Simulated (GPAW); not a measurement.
# Se K edge of TaSe2 (R3m): cell size and cost

How large a supercell does the Se K edge of TaSe2 (R3m) need, and what does it cost? The absorber has 3 Ta at 2.61 Å (pyramidal, site symmetry 3m).

The runs were made apart and are set side by side; the one with the holes farthest apart serves as the reference. All curves get a further Gaussian of 1.5 eV full width, so that line shapes and meshes matter less.

**1. Cost and result by level**

| run | hole distance (Å) | k mesh | core time | raw zero (eV) | zero less the added terms (eV) | r.m.s. from the reference after the best shift (%) |
| --- | --- | --- | --- | --- | --- | --- |
| GPAW LDA, 9 atoms | 6.0 | 4×4×3 | 12 min | 12670.3 | - | 2 |
| GPAW LDA, 12 atoms | 6.9 | 5×5×5 | 34 min | 12670.3 | - | - |

Times are from shared hosts.

```csv
E (eV),"GPAW LDA, 9 atoms","GPAW LDA, 12 atoms"
-2.00,0.01,0.01
-1.25,0.03,0.03
-0.50,0.09,0.09
0.25,0.24,0.24
1.00,0.56,0.56
1.75,1.03,1.02
2.50,1.43,1.42
3.25,1.53,1.51
4.00,1.33,1.33
4.75,1.03,1.05
5.50,0.82,0.84
6.25,0.76,0.78
7.00,0.83,0.84
7.75,0.96,0.97
8.50,1.08,1.08
9.25,1.17,1.14
10.00,1.24,1.19
10.75,1.30,1.26
11.50,1.32,1.32
12.25,1.28,1.32
13.00,1.17,1.24
13.75,1.04,1.08
14.50,0.91,0.92
15.25,0.82,0.81
16.00,0.78,0.76
16.75,0.77,0.76
17.50,0.79,0.78
18.25,0.81,0.81
19.00,0.81,0.81
19.75,0.82,0.80
20.50,0.83,0.81
21.25,0.84,0.84
22.00,0.86,0.88
22.75,0.89,0.91
23.50,0.93,0.94
24.25,0.96,0.96
25.00,0.98,0.98
25.75,0.98,0.98
26.50,0.97,0.98
27.25,0.96,0.96
28.00,0.94,0.94
28.75,0.93,0.92
29.50,0.92,0.92
30.25,0.93,0.92
31.00,0.94,0.93
31.75,0.95,0.95
```

**2. Reading**

The smallest cell differs from the reference by 2 % r.m.s. after a shift of 0.0 eV at 0.37 of its cost, so it already gives the shape. Its highest intensity below 24 eV lies at 3.0 eV against 3.0 eV. Whether the reference itself is converged wasn't tested.

The script folds with a Gaussian, whereas the core hole's own line is a Lorentzian, so the onset is too steep and the first peak too high. Lifetime broadening is put in by hand, and intensities beyond about 20 eV depend on it. An odd electron count makes a spin-paired run metallic (right for a metal, not for a magnetic or distorted insulator) in TaSe2 (R3m) and TaSe2 (R3m). Some cells keep the holes under 6.5 Å apart, so shapes are probably not fully converged. TaSe2 (R3m) and TaSe2 (R3m) have several inequivalent sites of the absorber; only the listed one is shown, while a measurement adds them all. The structures are entries of the Materials Project (computed), used as given.

Measured cost of this study's runs, whether or not they are used above (GPAW, LDA, TaSe2, cutoff 430 eV), on shared hosts:

| run | atoms | k-mesh | spectrum's k-mesh | empty bands | core hole | hardware | runs | wall time |
| --- | --- | --- | --- | --- | --- | --- | --- | --- |
| SCF | 3 | 8×8×8 | – | – | – | 4 MPI ranks of Arm Neoverse V2 | 1 | 66 s |
| SCF | 12 | 4×4×4 | – | – | – | 4 MPI ranks of Arm Neoverse V2 | 1 | 63 s |
| core-level spectrum | 12 | 4×4×4 | 5×5×5 | 190 | XCH | 4 MPI ranks of Arm Neoverse V2 | 1 | 8.5 min |
| SCF | 3 | 8×8×8 | – | – | – | 2 MPI ranks of Arm Neoverse V1 | 1 | 2.8 min |
| SCF | 9 | 3×3×3 | – | – | – | 2 MPI ranks of Arm Neoverse V1 | 4 | 45 to 48 s each |
| core-level spectrum | 9 | 3×3×3 | 4×4×3 | 143 | XCH | 2 MPI ranks of Arm Neoverse V1 | 1 | 6.2 min |

[Logs are printed without paths, hosts, clocks, repeated set-up lines and the standing remarks that a program may print on its own settings, such as how far it seeks lower states.]

[Hosts, paths, dates, database ids (printed as entryN), source tags and the programs' standing remarks are cut or masked in the printed files.]
